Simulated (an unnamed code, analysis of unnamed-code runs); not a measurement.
# The self-interstitial N_i (6-fold void) in AlN (P6_3mc) at charge −3, part 2 of 2

How does the lattice of AlN (P6_3mc) respond to N_i (6-fold void) at charge −3, and which states lie at the filling edge? The model is a cell of 72 host atoms with 1 N put in.

unnamed code; plane-wave PAW DFT, PBE; relaxation and single points of a defect supercell at fixed charge in a uniform background.

So far: The structure; Relaxing the atoms, PBE.

### Step 2. Relaxing the atoms, PBE (continued)

Level of this step: plane-wave PAW DFT, PBE; relaxation of all atoms of a defect supercell at fixed charge in a uniform background; PAW set soft_1 (unnamed code).

Step by step:

```
step  energy less that of the first step (eV)  largest force component (eV/Å)
   1                                   0.0000                          4.6034
   2                                  -4.3154                          3.9181
   3                                  -6.2670                          1.7723
   4                                  -6.5044                          0.6133
   5                                  -6.5660                          0.9864
   6                                  -6.6636                          0.2861
   7                                  -6.6792                          0.4917
   8                                  -6.7178                          0.1035
   9                                  -6.7053                          0.4235
  10                                  -6.7205                          0.0866
  11                                  -6.7219                          0.0505
  12                                  -6.7223                          0.0279
  13                                  -6.7224                          0.0079
  14                                  -6.7224                          0.0079
```

Relaxation step 9 was tried and not accepted.

The atoms that moved most (Å, from the sites as typed, ahead of the random displacement, the mean shift of all atoms taken out):

```
atom      dx      dy      dz  length
 N73   0.162   0.094   0.261   0.322
 N67   0.246   0.142   0.118   0.308
 N35  -0.083  -0.247   0.119   0.287
 N43  -0.256   0.051   0.119   0.287
Al58  -0.140   0.054  -0.103   0.182
Al66  -0.023  -0.148  -0.103   0.182
Al18   0.139   0.080   0.074   0.177
Al41   0.119  -0.026   0.121   0.172
```

The largest force component ends at 0.0079 eV/Å, within the tolerance of 0.01 eV/Å. The energy fell by 6.72 eV, counted from the randomly displaced start.

Neighbours of N73 at the end:

```
atom  distance (Å)
Al65         1.955
Al58         1.973
Al66         1.973
 N67         2.071
Al41         2.099
Al33         2.099
 N43         2.310
 N35         2.310
Al34         2.324
```

### Step 3. Single point

Defect states can disperse in a cell of this size, so the energy is taken again at a 2×2×2 shifted mesh, on the relaxed structure. This run also reports how far each state near the gap is spread, and the spin density at the nuclei.

The sampling is now a 2×2×2 shifted mesh.

The input, qm3_M2.point/input.yaml:

```yaml
crystal:
  checkpoint: "../qm3_M2.relax_smeared.run"
  host: checkpoint
total_charge: -3
basis:
  ecutwfc: 420
  xc_grid: 2
hamiltonian:
  xc: pbe
  pseudopotentials: { kind: paw, paw: { folder: soft_1 } }
kpoints:
  mp_grid: { grid: [2, 2, 2], shift: [0.5, 0.5, 0.5] }
magnetization:
  spin_polarized: true
  initial_magnetization: 2
  spin_locking: { lock_magnetization: hard }
scf:
  occupations: { method: fermi_dirac, width: 0.01 }
  max_iter: 80
output:
  forces: true
  eigenvalues: true
  charged_corrections:
    epsilon: [4.49, 4.49, 4.72]
    static_epsilon: [8.15, 8.15, 9.65]
    defect_position: [0.666667, 0.666667, 0.345]
  eigenstates: { localisation: true }
  populations: true
  efg: {}
  band_densities: [{ bands: [v1, v1] }, { bands: [c1, c1] }]
  write_density: true
  write_potential: true
  volumetric_format: npy
checkpoint:
  read: "../qm3_M2.relax_smeared.run"
  write: "../qm3_M2.point.run"
  compress: false
  write_wavefunctions: false
  write_every: 100000
```

Started as:

```console
$ dft run input.yaml --threads 4 --pin off --max-ram 7536MiB --backend cpu --events-out ev --progress --plain --runs-dir out
```

Numbers of over 12 decimals in the logs are rounded to 6 here.

Output:

```text
[...]
Warning: the atoms were moved onto the symmetric positions of the space group found under crystal.symmetry.tolerance 1.0e-5 (fractional; [...]
Warning: crystal.symmetry: narrowed to the stabiliser of the k-point mesh — unitary ops 2 → 1; [...]
Warning: checkpoint.read: the run can stay near the saved state's solution: 39 site(s) moved relative to the saved geometry (max |Δs| = 8.124e-6 fractional); [...]
crystal.checkpoint: the structure is that of <dir>, a `relax` run, at its step 14: its result, under pbe at a charge of -3 e; 73 atoms read, 0 with a starting moment; crystal.structure_sha256 for this input is
[...]
Crystal: 73 atoms, lattice volume = 766.132 Å³
Basis set: ecut = 420 eV, 14913 PW (Γ), exchange–correlation on 128×128×144 points (8 copies of the dense FFT grid, shifted against one another)
Bands: 222, of which v1, the nominal top of the filled ones, is band 148 counted from 1 (147 counted from 0)
Symmetry: 1 space group operations
k-points: 4 of 8 (time reversal used)
[...]
Starting moments: Σ|m| = 2 μB on 73 of 73 sites; this step starts from the density that it was given
[...]
SCF iter   9: F=-33620.532398 eV  HF=-33620.532398 eV  |F-HF|=1.51e-9  |Δ(HF+E_count)|=   7.36e-8  Δρ=6.45e-7 (↑6.45e-7 ↓5.78e-7)  dr2=9.43e-9  dr2_m=7.58e-10  M=2.000 μB ∫|m|=2.084 μB  ethr=3.38e-11  ⟨swp⟩=5.0  Hψ=8632  notcnv=0
SCF 1 converged in 9 iterations: F = -33620.532398 eV  dr2 = 9.43e-9
[...]
SCF converged after 9 iterations
Stability checked in part: among states of this total moment the steps that led to this state did not find it unstable. No probe was made; neither looks for a lower state of another moment (fixed_total_moment; see scf.lower_state_search)
Magnetization: 2.0000 μB (149.0000 up, 147.0000 down)
Absolute magnetization: 2.0866 μB (∫|ρ↑−ρ↓|, with the PAW one-centre terms)
[...]
Per-site moments (μB) at R_I (Å): [(0.00299348, 0.786365), (0.00256399, 0.775759), (0.024938, 0.767458), [... 70 left out ...]
Free energy (F): -33620.532398 eV
[...]
Internal energy: -33620.532314 eV  (E = F + TS)
E sigma→0 (E₀):  -33620.532356 eV
Entropy (-TS):   -0.000084 eV (-0.001 meV/atom)
Fermi energy:    10.768325 (↑ 11.874908, ↓ 9.166970) eV
[...]
--- Forces (eV/Å), atoms counted from 1 ---
  atom   1  Al    -0.04225034     0.02482633     0.32561392
  atom   2  Al     0.18448360    -0.10103009    -0.08674484
  [... 30 atoms left out ...]
  atom  33  Al     0.02050835     0.01540583     0.11823179
  atom  34  Al     0.01149757     0.00615198     0.03215669
  atom  35  N      0.08890674    -0.00880127     0.01365975
  [... 5 atoms left out ...]
  atom  41  Al     0.02133720     0.00750973     0.11727829
  [... 1 atom left out ...]
  atom  43  N      0.04148674     0.07479863     0.00862960
  [... 14 atoms left out ...]
  atom  58  Al    -0.01493792    -0.01262550     0.01302774
  [... 6 atoms left out ...]
  atom  65  Al    -0.03279477    -0.02165788     0.12244944
  atom  66  Al    -0.01542361    -0.01335105     0.00479805
  atom  67  N     -0.06807726    -0.03946792     0.00415585
  [... 5 atoms left out ...]
  atom  73  N     -0.00443242     0.01004503    -0.25126752
  max |Σ_I F_I| component: 1.19e-5 eV/Å
--- PAW observables at the nuclei: V_zz in 10²¹ V/m², potentials from the cell's mean, atoms counted from 1 ---
  [... 64 lines on atoms farther from the defect left out ...]
  atom  33  Al V_zz =    -0.878475   η = 0.5222   by run symmetry: allowed
            electrostatic potential = -1230.766810 V   contact ρ = 10125.709520 e/Å³   contact ρ_s (e/Å³): all electrons +0.004156, valence +0.004182
  atom  34  Al V_zz =    -2.750154   η = 0.1908   by run symmetry: allowed
[...]
atom  35  N  V_zz =    -3.389553   η = 0.0887   by run symmetry: allowed
[...]
atom  41  Al V_zz =    -0.877143   η = 0.5254   by run symmetry: allowed
[...]
atom  43  N  V_zz =    -3.373668   η = 0.0817   by run symmetry: allowed
[...]
atom  58  Al V_zz =    +2.087781   η = 0.3209   by run symmetry: allowed
[...]
atom  65  Al V_zz =    -1.425090   η = 0.2927   by run symmetry: allowed
[...]
atom  66  Al V_zz =    +2.085590   η = 0.3169   by run symmetry: allowed
[...]
atom  67  N  V_zz =    +2.446975   η = 0.1012   by run symmetry: allowed
[...]
atom  73  N  V_zz =    +7.281722   η = 0.1993   by run symmetry: allowed
[...]
F Makov-Payne    = n/a  (the rows are of the electrons' constant alone; dft place-levels tells what screens the charge)
[...]
--- Band table (eV; the first three rows and the last of 8) ---
[...]
[... further k-points left out ...]
--- Löwdin populations: 73 sites ---
  site symbol       q [e]    m [muB]
     0     Al      1.9577     0.0169
     1     Al      1.9555     0.0158
  [... 30 atoms left out ...]
    32     Al      1.9719     0.0082
    33     Al      1.9511     0.0028
    34      N      6.0305     0.0423
  [... 5 atoms left out ...]
    40     Al      1.9714     0.0076
  [... 1 atom left out ...]
    42      N      6.0302     0.0420
  [... 14 atoms left out ...]
    57     Al      1.9653    -0.0040
  [... 6 atoms left out ...]
    64     Al      1.9590     0.0025
    65     Al      1.9657    -0.0033
    66      N      5.9423     0.3117
  [... 5 atoms left out ...]
    72      N      5.8727     0.5077
  spilling = 0.008338 (of n_electrons = 296.000000)
--- Band densities, each state counted as filled ---
  window                                       electrons  max residual (eV)  cut levels
  bands: [v1, v1]                    1.000000 + 1.000000             5.5e-5           0
  bands: [c1, c1]                    1.000000 + 1.000000             2.8e-5           0
```

Run time: 2.4 min. Hardware: 4 threads of Arm Neoverse V1, shared host; peak memory 3.5 GiB; 8.9 min of CPU time.

Under PBE at a 2×2×2 shifted mesh the largest force component on this structure is 0.86 eV/Å, so it isn't at rest in these settings.

From eigenstates.tsv, first k-point; energies on the run's zero. The participation number counts the atoms that a state is spread over, of 73; bands count from 0.

```
spin  band  energy (eV)  occupation  participation  largest share on  share
down   141        6.806        1.00           33.9               N67   0.07
down   142        6.839        1.00           22.1               N35   0.12
down   143        6.946        1.00           20.3               N67   0.15
down   144        6.985        1.00           25.0               N67   0.09
down   145        8.399        1.00            6.2               N73   0.33
down   146        8.605        1.00            5.7               N73   0.34
down   147        9.729        0.00            4.3               N73   0.40
down   148       12.199        0.00           63.5              Al54   0.03
down   149       12.228        0.00           63.0               N56   0.03
down   150       12.281        0.00           65.6              Al38   0.02
down   151       12.497        0.00           63.5              Al10   0.03
  up   143        6.880        1.00           24.4               N67   0.12
  up   144        6.935        1.00           27.4               N43   0.09
  up   145        8.204        1.00            6.5               N73   0.32
  up   146        8.423        1.00            5.7               N73   0.34
  up   147        8.725        1.00            4.6               N73   0.38
  up   148       11.807        1.00           21.0              Al18   0.11
  up   149       12.155        0.00           60.6              Al29   0.03
  up   150       12.193        0.00           58.4              Al14   0.04
  up   151       12.323        0.00           63.1              Al14   0.03
  up   152       12.506        0.00           64.0               Al5   0.03
  up   153       12.519        0.00           60.3              Al21   0.03
```

Under PBE at the first k-point of a 2×2×2 shifted mesh, the highest filled state is spin up, spread over 21 of 73 atoms, and the lowest empty one, 2.08 eV below it, is spin down, spread over 4 of 73 atoms.

Löwdin populations of the atoms near the centre, and their excess over far atoms of the same element, which can also hold differences between inequivalent host sites (the log counts sites from 0):

```
atom  distance from the centre (Å)  electrons  excess
 N73                          0.32      5.873  -0.162
Al41                          1.89      1.971   0.014
Al33                          1.89      1.972   0.015
Al65                          1.97      1.959   0.002
Al66                          2.20      1.966   0.009
Al58                          2.20      1.965   0.008
 N43                          2.32      6.030  -0.004
 N35                          2.32      6.031  -0.004
```

The largest moments in the atoms' spheres: N73 0.39, N67 0.23, N36 0.03, N35 0.03, N43 0.03, N19 0.03 μB.

Isotropic hyperfine couplings from the contact spin densities (Fermi contact term with core polarisation, no dipolar part), the largest:

```
atom  isotope  distance from the centre (Å)  contact spin density (e/Å³)  A (MHz)
Al18     27Al                          4.11                        0.843     72.8
 N67      14N                          2.35                         1.07     25.6
Al26     27Al                          4.09                        0.283     24.4
Al42     27Al                          4.08                        0.274     23.7
Al69     27Al                          4.39                        0.238     20.6
Al45     27Al                          4.41                        0.225     19.4
Al37     27Al                          4.41                        0.219     18.9
  N3      14N                          4.86                        0.776     18.6
 Al1     27Al                          4.87                        0.209     18.0
 N19      14N                          4.86                        0.731     17.5
```

Spin density in the ac plane at fractional y = 0.667, through the centre, with atoms of N within 0.45 Å of it.

Ten even steps from '_' (0.00 e/Å³) to '@' (0.39 e/Å³), each cell a mean:
```
____________________________________________________
____________________________________________________
____________________________________________________
____________________________________________________
____________________________________________________
____________________________________________________
____________________________________________________
____________________________________________________
____________________________________________________
____________________________________________________
____________________________________________________
____________________________________________________
____________________________________________________
________________________________..__..::____________
______________________________::%%@@##%%..__________
______________________________::%%@@--++..__________
______________________________..::..________________
____________________________________________________
____________________________________________________
____________________________________________________
____________________________________________________
____________________________________________________
____________________________________________________
____________________________________________________
```
Columns run along a (9.4 Å), rows up along c (10.0 Å). Atoms in or near the plane, at fractional coordinates: N at (0.69, 0.37).

Electrostatic potential energy in the ac plane at fractional y = 0.667, through the centre, with atoms of N within 0.45 Å of it. With pseudopotentials it is smooth inside the atoms' cores, unlike the true potential.

Ten even steps from '_' (-2 eV) to '@' (12 eV), each cell a mean:
```
%%%%**--..::**%%%%%%##++::..--##%%@@%%##==....==##%%
@@@@%%**==++##@@@@@@@@##++==**%%@@@@@@%%**==++##%%@@
@@@@@@%%##%%%%@@@@@@@@%%%%##%%@@@@@@@@@@%%####%%@@@@
@@@@%%##**##%%%%@@@@@@%%####%%%%@@@@@@@@%%####%%@@@@
%%%%**==::--**##%%%%%%**====++##%%%%%%##**====**##%%
%%##++::__..==##%%%%##++..__::**%%%%%%##==....==##%%
@@%%**--..::**%%%%%%##++::..--**%%@@%%##==....==##%%
@@@@%%**++**%%@@@@@@@@##++==**%%@@@@@@%%**==++##%%@@
@@@@@@%%%%%%@@@@@@@@@@@@%%##%%@@@@@@@@@@%%##%%%%@@@@
@@@@%%%%##%%%%@@@@@@@@%%%%##%%%%@@@@@@%%%%##%%@@@@@@
@@%%##++==++##%%@@@@%%##++==++##%%%%%%**++==++##@@@@
@@%%**::__::**%%@@@@%%++..__::**%%%%##++..__..**%%@@
@@%%**--__--**%%@@@@%%++::..--**%%%%##++..__..**%%@@
@@@@%%**==**%%@@@@@@@@##++++**##++....::++==++##@@@@
@@@@@@%%##%%@@@@@@@@@@@@%%##%%##________++####%%@@@@
@@@@@@%%##%%%%@@@@@@@@%%##****##________**####%%@@@@
@@%%##++====**%%%%@@%%**--..--****----++++----++##%%
%%%%**--__..++##%%@@%%**::__..++##%%%%##--____==##%%
@@%%##==..::**%%@@@@@@##==::--**%%@@%%##==..::++%%@@
@@@@%%**++**##@@@@@@@@%%##**##%%@@@@@@%%##****##@@@@
@@@@@@%%##%%@@@@@@@@@@@@%%%%%%@@@@@@@@@@@@%%%%@@@@@@
@@@@%%%%####%%@@@@@@@@%%####%%%%@@@@@@@@%%%%%%%%@@@@
%%%%##++==++**%%%%%%##**====++##%%%%%%##**==++**##%%
%%##**::__::++##%%%%##==..__::**%%%%%%**==__..==##%%
```
Columns run along a (9.4 Å; values clipped at the 3rd and 97th percentile), rows up along c (10.0 Å). Atoms in or near the plane, at fractional coordinates: N at (0.69, 0.37).

Valence density in the ac plane at fractional y = 0.667, through the centre, with atoms of N within 0.45 Å of it. It is the smooth field of the valence electrons, not physical close to the nuclei.

Ten steps, logarithmic in the rise over the least value, from '_' (0.0 e/Å³) to '@' (3.4 e/Å³), each cell a mean:
```
..::==++****==--....--==****++==::..::--++****++--::
..::==++****==::....::==****++==::....--++****++--..
__..--==++==--::____::--==++==--..__..::==++++==::..
__..::------::..____..::------::______..--------..__
__..::------::..____..::------::..____..------::..__
..::--==++==--::....::====++==--......--==++====::..
..::==++**++==::....--==****++--::..::--++****++--::
..::==++**++==::....--==****++--::..::--++****++--..
__..--==++==--..____::--==++==::..__..::==++++--::__
____::------::..____..::------::..__..::------::..__
__..::------::..____::--------::......::--------::__
..::--==++==--::....--==++++==------------======--..
..::==++****==::..::--++**++======++++++==++++++--::
..::==++****==::....--++++++==++**%%%%##++++++==--::
__..--==++==--::__..::--======++%%@@@@%%**====--::..
__..::------::..____..::------++%%@@@@%%**==--::..__
__..::------::..____..::------==**####**++----::..__
..::--==++==--::....::--==++====================::..
..::==++**++==::....--==++**++==::::::--==++++++--::
..::==++**++==::....::==++**++--::....--==****++--..
__..--==++==--..____::--==++==::..__..::==++++==::..
____::------::..____..::------::______..--------..__
__..::------::..____..::------::..____..::----::..__
..::--==++++--::....::--==++==--::....::========::..
```
Columns run along a (9.4 Å), rows up along c (10.0 Å). Atoms in or near the plane, at fractional coordinates: N at (0.69, 0.37).

From the caveats of place-levels on the PBE run of this state at a 2×2×2 shifted mesh, each cut to its opening words:

- charge −3 (2 μB): it parts from the run at its places by a charge that spreads by about 1.5 Å along one vector (1.4 Å or more is wide), by the spins about the atoms, where the [...]
- charge −3 (2 μB): its alignment with the host at atomic sites is doubtful: the mean over the far sites moves by +0.1188 eV from their farther parts to their nearer, more than [...]
- charge −3 (2 μB): the host's ions (past the first shell or, of a walk that freed a part, those that it held) aren't shown at rest: they stand up to 0.181 Å off their sites, 0.52 [...]
- charge −3 (2 μB): its sublattices stand up to 0.0069 Å off the host's, which by the two runs' forces adds about -0.02 eV to its energy against the host's, and moves the band [...]
- charge −3 (2 μB): its displacements don't fall off away from the defect: farther atoms stand 0.041 Å off the host's places
- charge −3 (2 μB): its moments are held at its close (magnetization.spin_locking), by a field of 1.039 eV a Bohr magneton, and its energy and levels are of the state that this [...]

### Step 4. What came out

```yaml
charge: −3
total_moment: 2.00 μB, locked in the input
energy_over_the_lowest_state_of_this_charge_uncorrected: 2.55 eV
energy_gained_in_the_first_finished_relaxation_of_this_state_as_set_up: 6.72 eV, from the start as set up
largest_displacement_from_the_places_given_at_the_start: 0.32 Å
neighbours_of_n73: Al 1.96, Al 1.97, Al 1.97, N 2.07, Al 2.10, Al 2.10 Å
correction_by_place_levels_image_charge_and_alignment_pbe: 1.61 eV
highest_filled_state_at_the_first_k_point: spin up, spread over 21 of 73 atoms
lowest_empty_state_at_the_first_k_point: 2.08 eV below it, spin down, spread over 4 of 73 atoms
```

At charge −3 the cell relaxes by 6.72 eV from its start (a figure that depends in part on that start) in its first finished relaxation; after the last one (PBE) atoms stand up to 0.32 Å from the places given at the start; at the first k-point the highest filled state is spread over 21 of 73 atoms and the lowest empty one lies 2.08 eV below it. place-levels (PBE) holds charge −3 at 0 μB (lowest) and 2 μB (2.29 eV over the lowest), and puts (−2/−3) at 3.26 eV above the valence top, with a gap of 4.02 eV. Another run of this charge, with another spin or start, lies 2.55 eV lower under PBE at a 2×2×2 shifted mesh, so this is not the ground state. The energy fell by 6.722 eV from the randomly displaced start; against the sites as typed, N73 ends farthest off, by 0.32 Å, once the mean shift is taken out. Limits: PBE makes the gap too small and tends to spread out bound carriers; force components of up to 0.86 eV/Å remain in a run at the final settings.

[Logs are printed without paths, hosts, clocks, repeated set-up lines and the standing remarks that a program may print on its own settings, such as how far it seeks lower states.]

[Hosts, paths, dates, database ids (printed as entryN), source tags and the programs' standing remarks are cut or masked in the printed files.]

[A defect's name tells the site on which it was built; relaxed atoms can leave that site.]

[For some hosts the program warned that the k-mesh of the response run may be too coarse for force constants and the static dielectric constant; such warnings are not shown here.]
